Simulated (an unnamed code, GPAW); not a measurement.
# Cost against accuracy in the optics of KSrCl3 (model structure), part 2 of 2

How far do the settings move the optical read-outs of KSrCl3 (model structure)? The cell was made here by substitution or stacking, whether or not such a phase is known. It was built so: All Ca replaced by Sr and F replaced by Cl in the Pm-3m structure of KCaF3. The cell is first relaxed with the unnamed code.

GPAW 26.7.0; DFT, RPBE, plane-wave PAW (GPAW data sets), scalar-relativistic, RPA, optical limit.

So far, electronic dielectric constant ε∞, mean over x, y and z (by symmetry where fewer were run): step 5 (dielectric function, RPA) 2.11.

**7. ALDA kernel**

ALDA on top of RPA lets exchange and correlation respond too.

This step: DFT, RPBE, plane-wave PAW (GPAW data sets), scalar-relativistic, linear-response TDDFT with the ALDA kernel, optical limit (GPAW 26.7.0).

df.py reads:

```python
from gpaw.response.df import DielectricFunction

df = DielectricFunction('full.gpw', frequencies={'type': 'nonlinear', 'domega0': 0.03, 'omega2': 8},
                        ecut=30,
                        eta=0.05,
                        nbands=81,
                        txt='df.txt')
for direction in ['x']:
    df.get_dielectric_function(xc='ALDA', direction=direction, filename=f'df_{direction}.csv')
```

On the command line:

```
$ OMP_NUM_THREADS=1 python df.py
```

Numbers of over 12 decimals in the logs are rounded to 6 here.

The program printed:

```text
Using integrator: PointIntegrator
NonLinearFrequencyDescriptor(from 0.000 to 59.487 eV, 487 points)
Nonperiodic BCs:  [False False False]
Using integrator: PointIntegrator
NonLinearFrequencyDescriptor(from 0.000 to 59.487 eV, 487 points)
Nonperiodic BCs:  [False False False]

Calculating chi0 body with:
    Ground state adapter containing:
    Number of spins: 1
    Number of kpoints: 216
    Number of irreducible kpoints: 20
    Number of completely occupied states: 20
    Number of partially occupied states: 20

    Linear response parametrization:
    q_c: [0.0, 0.0, 0.0]
[...]
Calculating chi0 optical extensions with:
    Ground state adapter containing:
    Number of spins: 1
    Number of kpoints: 216
    Number of irreducible kpoints: 20
    Number of completely occupied states: 20
    Number of partially occupied states: 20

    Linear response parametrization:
    Number of frequency points: 487
    Planewave cutoff: 30.0
    Number of bands: 81
    Number of planewaves: 81
    Broadening (eta): 0.05
Integrating chi0 head and wings.

Symmetries of q_c:
    Direct symmetries (Uq -> q): 48
    Indirect symmetries (TUq -> q): 0
In total 48 allowed symmetries.

20 groups of equivalent kpoints. 90.740741% reduction.

Integral kind: spectral function wings
```

Read-outs, printed or worked out from the files:

| Item | Value |
| --- | --- |
| electronic dielectric constant ε∞, mean over x, y and z (by symmetry where fewer were run) | 2.318 |

The Im ε has structure finer than the step of the table below, so its rows give means over 0.5 eV, whole bins alone (the curve runs from 0 to 19.9 eV). Peaks (eV: height): base run 5.97: 0.935, 6.99: 2.24, 7.55: 3.49, 8.96: 2.46, 9.62: 2.58, 11.33: 1.25, 15.05: 1.14; ALDA kernel 6.93: 3.00, 7.50: 4.03, 8.89: 2.99, 9.62: 2.70, 11.33: 1.56, 14.96: 1.71, 18.62: 1.55.

The runs together. The Im ε by photon energy; means over each step:

```
photon energy (eV)  base run  ALDA kernel
               0.5    6.6e-4       8.0e-4
               1.0   0.00136      0.00164
               1.5   0.00213      0.00258
               2.0   0.00305      0.00369
               2.5   0.00420      0.00510
               3.0   0.00577      0.00700
               3.5   0.00812      0.00986
               4.0    0.0124       0.0151
               4.5    0.0319       0.0381
               5.0     0.243        0.292
               5.5     0.439        0.541
               6.0     0.644        0.817
               6.5     0.723        0.910
               7.0      1.77         2.42
               7.5      2.90         3.34
               8.0      1.74         1.85
               8.5      1.37         1.54
               9.0      1.95         2.36
               9.5      2.25         2.40
              10.0      1.21         1.19
              10.5     0.912        0.992
              11.0      1.07         1.37
              11.5      1.01         1.34
              12.0     0.904         1.14
              12.5     0.673        0.823
              13.0     0.496        0.643
              13.5     0.451        0.555
              14.0     0.483        0.907
              14.5     0.577         1.09
              15.0     0.966         1.50
              15.5     0.889         1.00
              16.0     0.464        0.625
              16.5     0.452        0.801
              17.0     0.599         1.00
              17.5     0.475        0.846
              18.0     0.557         1.11
              18.5     0.715         1.43
              19.0     0.773         1.19
              19.5     0.738         1.08
```

ε∞ goes from 2.11 to 2.32.

**8. Local-field cutoff, 100 eV**

The size of the dielectric matrix is changed.

This step: DFT, RPBE, plane-wave PAW (GPAW data sets), scalar-relativistic, RPA, optical limit (GPAW 26.7.0).

df.py reads:

```python
from gpaw.response.df import DielectricFunction

df = DielectricFunction('full.gpw', frequencies={'type': 'nonlinear', 'domega0': 0.03, 'omega2': 8},
                        ecut=100,
                        eta=0.05,
                        nbands=81,
                        txt='df.txt')
for direction in ['x']:
    df.get_dielectric_function(xc='RPA', direction=direction, filename=f'df_{direction}.csv')
```

On the command line:

```
$ OMP_NUM_THREADS=1 python df.py
```

The program printed:

```text
Using integrator: PointIntegrator
NonLinearFrequencyDescriptor(from 0.000 to 59.487 eV, 487 points)
Nonperiodic BCs:  [False False False]
Using integrator: PointIntegrator
NonLinearFrequencyDescriptor(from 0.000 to 59.487 eV, 487 points)
Nonperiodic BCs:  [False False False]

Calculating chi0 body with:
    Ground state adapter containing:
    Number of spins: 1
    Number of kpoints: 216
    Number of irreducible kpoints: 20
    Number of completely occupied states: 20
    Number of partially occupied states: 20

    Linear response parametrization:
    q_c: [0.0, 0.0, 0.0]
[...]
Calculating chi0 optical extensions with:
    Ground state adapter containing:
    Number of spins: 1
    Number of kpoints: 216
    Number of irreducible kpoints: 20
    Number of completely occupied states: 20
    Number of partially occupied states: 20

    Linear response parametrization:
    Number of frequency points: 487
    Planewave cutoff: 100.0
    Number of bands: 81
    Number of planewaves: 461
    Broadening (eta): 0.05
Integrating chi0 head and wings.

Symmetries of q_c:
    Direct symmetries (Uq -> q): 48
    Indirect symmetries (TUq -> q): 0
In total 48 allowed symmetries.

20 groups of equivalent kpoints. 90.740741% reduction.

Integral kind: spectral function wings
```

Numbers from this step:

```
electronic dielectric constant ε∞, mean over x, y and z (by symmetry where fewer were run) : 2.091
```

The Im ε has structure finer than the step of the table below, so its rows give means over 0.5 eV, whole bins alone (the curve runs from 0 to 19.9 eV). Peaks (eV: height): base run 5.97: 0.935, 6.99: 2.24, 7.55: 3.49, 8.96: 2.46, 9.62: 2.58, 11.33: 1.25, 15.05: 1.14; local-field cutoff, 100 eV 5.97: 0.918, 6.99: 2.23, 7.55: 3.71, 8.96: 2.26, 9.68: 2.62, 11.33: 1.34, 15.05: 1.04.

The runs together. Table of Im ε by photon energy; means over each step:

```
photon energy (eV)  base run  local-field cutoff, 100 eV
               0.5    6.6e-4                      6.5e-4
               1.0   0.00136                     0.00134
               1.5   0.00213                     0.00211
               2.0   0.00305                     0.00301
               2.5   0.00420                     0.00415
               3.0   0.00577                     0.00568
               3.5   0.00812                     0.00798
               4.0    0.0124                      0.0121
               4.5    0.0319                      0.0309
               5.0     0.243                       0.230
               5.5     0.439                       0.421
               6.0     0.644                       0.627
               6.5     0.723                       0.712
               7.0      1.77                        1.73
               7.5      2.90                        3.00
               8.0      1.74                        1.86
               8.5      1.37                        1.32
               9.0      1.95                        1.79
               9.5      2.25                        2.09
              10.0      1.21                        1.38
              10.5     0.912                       0.909
              11.0      1.07                        1.05
              11.5      1.01                        1.08
              12.0     0.904                       0.888
              12.5     0.673                       0.667
              13.0     0.496                       0.498
              13.5     0.451                       0.491
              14.0     0.483                       0.472
              14.5     0.577                       0.528
              15.0     0.966                       0.874
              15.5     0.889                       0.830
              16.0     0.464                       0.481
              16.5     0.452                       0.453
              17.0     0.599                       0.574
              17.5     0.475                       0.478
              18.0     0.557                       0.543
              18.5     0.715                       0.706
              19.0     0.773                       0.781
              19.5     0.738                       0.673
```

ε∞ goes from 2.11 to 2.09.

**9. Coarser mesh, 2×2×2**

A change of the response mesh tests the sum over the zone.

This step: DFT, RPBE, plane-wave PAW (GPAW data sets), scalar-relativistic, bands at fixed density (GPAW 26.7.0).

nscf.py reads:

```python
from ase.dft.bandgap import bandgap
from gpaw import GPAW, FermiDirac

calc = GPAW('gs.gpw').fixed_density(kpts={'size': (2, 2, 2), 'gamma': True}, nbands=87, convergence={'bands': 81},
                                    occupations=FermiDirac(0.001), txt='nscf.txt')
print('gap (eV)', bandgap(calc, output=None)[0])
print('direct gap (eV)', bandgap(calc, direct=True, output=None)[0])
print('top band over the Fermi level (eV)', min(calc.get_eigenvalues(kpt=k)[80] for k in range(len(calc.get_ibz_k_points()))) - calc.get_fermi_level())
calc.write('full.gpw', mode='all')
```

On the command line:

```
$ OMP_NUM_THREADS=1 python nscf.py
```

The program printed:

```text
Diagonalizing LCAO Hamiltonian
Converting LCAO to pw mode
convergence criteria:
- Maximum integral of absolute [eigenst]ate change: 4e-08 eV^2 / valence electron
maximum number of iterations: 150

SCF iterations
|iter     |      energy | eigst |  dens |
|iter:   1||             | +3.68 |       |
|iter:   2||             | +2.44 |       |
|iter:   3||             | +1.48 |       |
[...]
|iter:  19||             | -6.81 |       |
|iter:  20||             | -7.11 |       |
|iter:  21||             | -7.50c|       |
SCF steps: 21
  __  _  _
 | _ |_)|_||  |
 |__||  | ||/\| - 26.7.0

Versions:
  Python: 3.12.14
  ASE:    3.29.0
  Numpy:  2.5.5
  Scipy:  1.18.1
  Libxc:  7.0.0

Input parameters:
  mode=PW(ecut=500.0),
  convergence={'bands': 81},
  gpts=array([30, 30, 30]),
  kpts=MonkhorstPack(size=(2, 2, 2), gamma=True),
  maxiter=150,
  nbands=87,
  occupations=Occupations(name='fermi-dirac', width=0.001, fixmagmom=False),
  parallel={},
  xc=XC(name='RPBE')

--- standard output ---
gap (eV) 4.564279
direct gap (eV) 4.794487
top band over the Fermi level (eV) 23.384536
```

Against step 4 (now k-mesh 2×2×2), the gap on the k-mesh stays at 4.56 eV.

**10. Dielectric function on the coarser mesh, 2×2×2**

This step: DFT, RPBE, plane-wave PAW (GPAW data sets), scalar-relativistic, RPA, optical limit (GPAW 26.7.0).

Changes to df.py since step 8:

```diff
@@ -3,3 +3,3 @@
 df = DielectricFunction('full.gpw', frequencies={'type': 'nonlinear', 'domega0': 0.03, 'omega2': 8},
-                        ecut=100,
+                        ecut=30,
                         eta=0.05,
```

On the command line:

```
$ OMP_NUM_THREADS=1 python df.py
```

The program printed:

```text
Using integrator: PointIntegrator
NonLinearFrequencyDescriptor(from 0.000 to 59.487 eV, 487 points)
Nonperiodic BCs:  [False False False]
Using integrator: PointIntegrator
NonLinearFrequencyDescriptor(from 0.000 to 59.487 eV, 487 points)
Nonperiodic BCs:  [False False False]

Calculating chi0 body with:
    Ground state adapter containing:
    Number of spins: 1
    Number of kpoints: 8
    Number of irreducible kpoints: 4
    Number of completely occupied states: 20
    Number of partially occupied states: 20

    Linear response parametrization:
    q_c: [0.0, 0.0, 0.0]
[...]
Calculating chi0 optical extensions with:
    Ground state adapter containing:
    Number of spins: 1
    Number of kpoints: 8
    Number of irreducible kpoints: 4
    Number of completely occupied states: 20
    Number of partially occupied states: 20

    Linear response parametrization:
    Number of frequency points: 487
    Planewave cutoff: 30.0
    Number of bands: 81
    Number of planewaves: 81
    Broadening (eta): 0.05
Integrating chi0 head and wings.

Symmetries of q_c:
    Direct symmetries (Uq -> q): 48
    Indirect symmetries (TUq -> q): 0
In total 48 allowed symmetries.

4 groups of equivalent kpoints. 50.0% reduction.

Integral kind: spectral function wings
```

Read-outs, printed or worked out from the files:

```
electronic dielectric constant ε∞, mean over x, y and z (by symmetry where fewer were run) : 2.191
centre of weight of the strongest loss peak in the window                                  : 9.862 eV
```

The sum runs over mesh points 0.54 Å⁻¹ apart with no interpolation, so peaks are partly noise of the mesh and static values carry its error.

The Im ε has structure finer than the step of the table below, so its rows give means over 0.5 eV, whole bins alone (the curve runs from 0 to 19.9 eV). Peaks (eV: height): base run 5.97: 0.935, 6.99: 2.24, 7.55: 3.49, 8.96: 2.46, 9.62: 2.58, 11.33: 1.25, 15.05: 1.14; dielectric function on the coarser mesh, 2×2×2 4.79: 2.67, 6.66: 6.29, 7.32: 2.61, 8.21: 5.66, 9.28: 7.96, 15.15: 1.93, 17.61: 1.87.

The runs together. The Im ε by photon energy; means over each step:

```
photon energy (eV)  base run  dielectric function on the coarser mesh, 2×2×2
               0.5    6.6e-4                                          7.8e-4
               1.0   0.00136                                         0.00161
               1.5   0.00213                                         0.00256
               2.0   0.00305                                         0.00371
               2.5   0.00420                                         0.00524
               3.0   0.00577                                         0.00751
               3.5   0.00812                                          0.0116
               4.0    0.0124                                          0.0227
               4.5    0.0319                                           0.256
               5.0     0.243                                           0.675
               5.5     0.439                                          0.0707
               6.0     0.644                                           0.110
               6.5     0.723                                            2.46
               7.0      1.77                                            1.48
               7.5      2.90                                            1.90
               8.0      1.74                                            2.83
               8.5      1.37                                            1.78
               9.0      1.95                                            2.95
               9.5      2.25                                            1.99
              10.0      1.21                                           0.985
              10.5     0.912                                           0.943
              11.0      1.07                                           0.546
              11.5      1.01                                           0.939
              12.0     0.904                                           0.739
              12.5     0.673                                           0.431
              13.0     0.496                                           0.365
              13.5     0.451                                           0.490
              14.0     0.483                                           0.561
              14.5     0.577                                           0.759
              15.0     0.966                                            1.26
              15.5     0.889                                           0.556
              16.0     0.464                                           0.222
              16.5     0.452                                           0.410
              17.0     0.599                                           0.502
              17.5     0.475                                            1.01
              18.0     0.557                                           0.561
              18.5     0.715                                           0.705
              19.0     0.773                                           0.860
              19.5     0.738                                           0.994
```

ε∞ goes from 2.11 to 2.19.

**11. The ladder**

The runs compared:

```
no.                                             run  electronic dielectric constant ε∞, mean over x, y and z (by symmetry where fewer were run)
  1                        dielectric function, RPA                                                                                       2.113
  2        bootstrap kernel with scissors of 0.5 eV                                                                                       2.621
  3                                     ALDA kernel                                                                                       2.318
  4                      local-field cutoff, 100 eV                                                                                       2.091
  5  dielectric function on the coarser mesh, 2×2×2                                                                                       2.191
```

**12. Results**

| Property | Result |
| --- | --- |
| electronic dielectric constant ε∞, mean over x, y and z (by symmetry where fewer were run) (RPA) | 2.11 |

In words: ε∞ moves most in “bootstrap kernel with scissors of 0.5 eV” (+24 %), “ALDA kernel” (+10 %) and “dielectric function on the coarser mesh, 2×2×2” (+4 %). On the mesh the gap is 4.56 eV and the least direct gap 4.79 eV, so on this mesh the band edges lie at different points. Across the runs of step 11 the electronic dielectric constant ε∞, mean over x, y and z (by symmetry where fewer were run) runs from 2.09 (local-field cutoff, 100 eV) to 2.62 (bootstrap kernel with scissors of 0.5 eV). In the base spectrum excitons and phonon-assisted transitions are missing; RPBE gaps are as a rule too small, which pulls the onset down and ε∞ up. Long-range and bootstrap kernels model the attraction of electron and hole only roughly. In the base run the sum runs over mesh points 0.18 Å⁻¹ apart with no interpolation, so peaks are partly noise of the mesh and static values carry its error.

[Machine, clock and banner lines and Python warnings are left out of the logs.]

[Logs are printed without paths, hosts, clocks, repeated set-up lines and the standing remarks that a program may print on its own settings, such as how far it seeks lower states.]

[Hosts, paths, dates, database ids (printed as entryN), source tags and the programs' standing remarks are cut or masked in the printed files.]
